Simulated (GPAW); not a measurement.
**Bands by layer and vacuum level of bilayer T-CdBr2**

Wanted: the bands by layer, the work function or ionisation potential, and valence spectra of bilayer T-CdBr2. Spin–orbit coupling is left out of the bands unless a step names it.

Program: GPAW 26.7.0. Level of theory: DFT, PBEsol, PAW datasets of GPAW, plane waves, scalar-relativistic. Results are calculated unless marked as measured.

### Step 1. The structure

The cell holds 6 atoms: 4 Br and 2 Cd. Its edges and angles: a = 3.950 Å, b = 3.950 Å, c = 24.335 Å, α = 90.0°, β = 90.0°, γ = 120.0°. It derives from CdBr2. How the cell was made: sheets cut from a layered crystal; 2 sheets. Regions: L1, 1 atom (1 Br); L2, 1 atom (1 Cd); L3, 1 atom (1 Br); rest, 3 atoms (2 Br and 1 Cd). Vacuum lies along c.

Structure file:

```xyz
6
Lattice="3.9500 0.0000 0.0000 -1.9750 3.4208 0.0000 0.0000 0.0000 24.3350" Properties=species:S:1:pos:R:3
Br    0.0000    0.0000   16.8350
Cd    0.0000    2.2805   15.2792
Br    1.9750    1.1403   13.7233
Br    0.0000    2.2805   10.6117
Cd    1.9750    1.1403    9.0558
Br    0.0000    0.0000    7.5000
```

### Step 2. Relaxing the atoms

The cut or typed positions aren't at rest, and spectra shift with geometry, so the relaxation comes first.

run.py reads:

```python
import json
import numpy as np
from ase import Atoms
from ase.parallel import paropen
from gpaw import GPAW, PW, FermiDirac, Mixer, MixerDif, setup_paths
from ase.constraints import FixAtoms
from ase.optimize import BFGS

setup_paths.insert(0, '.')
atoms = Atoms(['Br', 'Cd', 'Br', 'Br', 'Cd', 'Br'],
              cell=[[3.95, 0.0, 0.0], [-1.975, 3.4208, 0.0], [0.0, 0.0, 24.335]],
              scaled_positions=[[0.0, 0.0, 0.691802], [0.333333, 0.666667, 0.627868], [0.666667, 0.333333, 0.563934], [0.333333, 0.666667, 0.436066], [0.666667, 0.333333, 0.372132], [0.0, 0.0, 0.308198]],
              pbc=(True, True, True))
params = dict(mode=PW(420),
              xc='PBEsol',
              kpts={'size': (6, 6, 1), 'gamma': True},
              occupations=FermiDirac(0.02),
              nbands=-8,
              maxiter=200,
              txt='gs.txt',
              mixer=Mixer(0.05, 8, 80))
atoms.calc = calc = GPAW(**params)
opt = BFGS(atoms, trajectory='relax.traj', logfile='relax.log')
done = opt.run(fmax=0.03, steps=45)
atoms.get_potential_energy()
ef = calc.get_fermi_level()
nk, ns = len(calc.get_ibz_k_points()), calc.get_number_of_spins()
out = dict(free=atoms.get_potential_energy(force_consistent=True), ef=ef, nel=calc.get_number_of_electrons(), cell=atoms.cell[:], frac=atoms.get_scaled_positions(wrap=False),
           eig=[[calc.get_eigenvalues(k, s) for k in range(nk)] for s in range(ns)], forces=atoms.get_forces(apply_constraint=False), done=bool(done))
out['v'] = calc.get_electrostatic_potential().mean(axis=(0, 1))
with paropen('out.json', 'w') as f:
    json.dump(out, f, default=lambda a: a.tolist())
```

Launch:

```sh
gpaw-setup -f PBEsol Br > setup.log
gpaw-setup -f PBEsol Cd > setup.log
OMP_NUM_THREADS=1 mpirun -n 4 gpaw python run.py > run.log
```

The runs that follow: layer-resolved bands, DOS and potential. Settings of the main run: cutoff 420 eV, 12×12×1 k-mesh, Fermi-Dirac occupations, smearing width 0.02 eV, gpaw pw, DOS method Gaussian, spectral half width 0.15 eV, supercell matrix ([1, 0, 0], [0, 1, 0], [0, 0, 1]), primitive lattice ([3.95, 0.0, 0.0], [-1.975, 3.4208, 0.0], [0.0, 0.0, 24.335]) Å, weights of the smooth orbitals' Fourier coefficients, renormalised.

What does the calculation give for the ionisation potential and electron affinity (Kohn–Sham)?

The valence top of bilayer T-CdBr2 lies 7.12 eV below the vacuum and the lowest empty level 4.06 eV. The gap on the path is direct at Γ. The in-plane lattice is the parent's, not this functional's own, and band edges are sensitive to such strain.

* ionisation potential: 7.12 eV
* electron affinity (Kohn–Sham): 4.06 eV

Spin–orbit coupling is left out, which matters for the heavy atoms here. The affinity uses the Kohn–Sham gap, which is too small, so the true affinity is lower and the true ionisation potential usually higher.

Measured cost of this study's runs, whether or not they are used above (GPAW, PBEsol, CdBr2, 6 atoms, cutoff 420 eV), all on 4 MPI ranks of Intel Xeon Platinum 8488C (Sapphire Rapids), shared host:

| run | k-mesh | wall time |
| --- | --- | --- |
| relaxation | 6×6×1 | 2.1 min |
| SCF and bands | 12×12×1 | 3.4 min |

[Logs are printed without paths, hosts, clocks, repeated set-up lines and the standing remarks that a program may print on its own settings, such as how far it seeks lower states.]

[Hosts, paths, dates, database ids (printed as entryN), source tags and the programs' standing remarks are cut or masked in the printed files.]

[Maps of the electrostatic potential energy from the unnamed code leave out the sawtooth potential of an applied field or a dipole correction, so their vacuum need not be flat; work functions include it.]
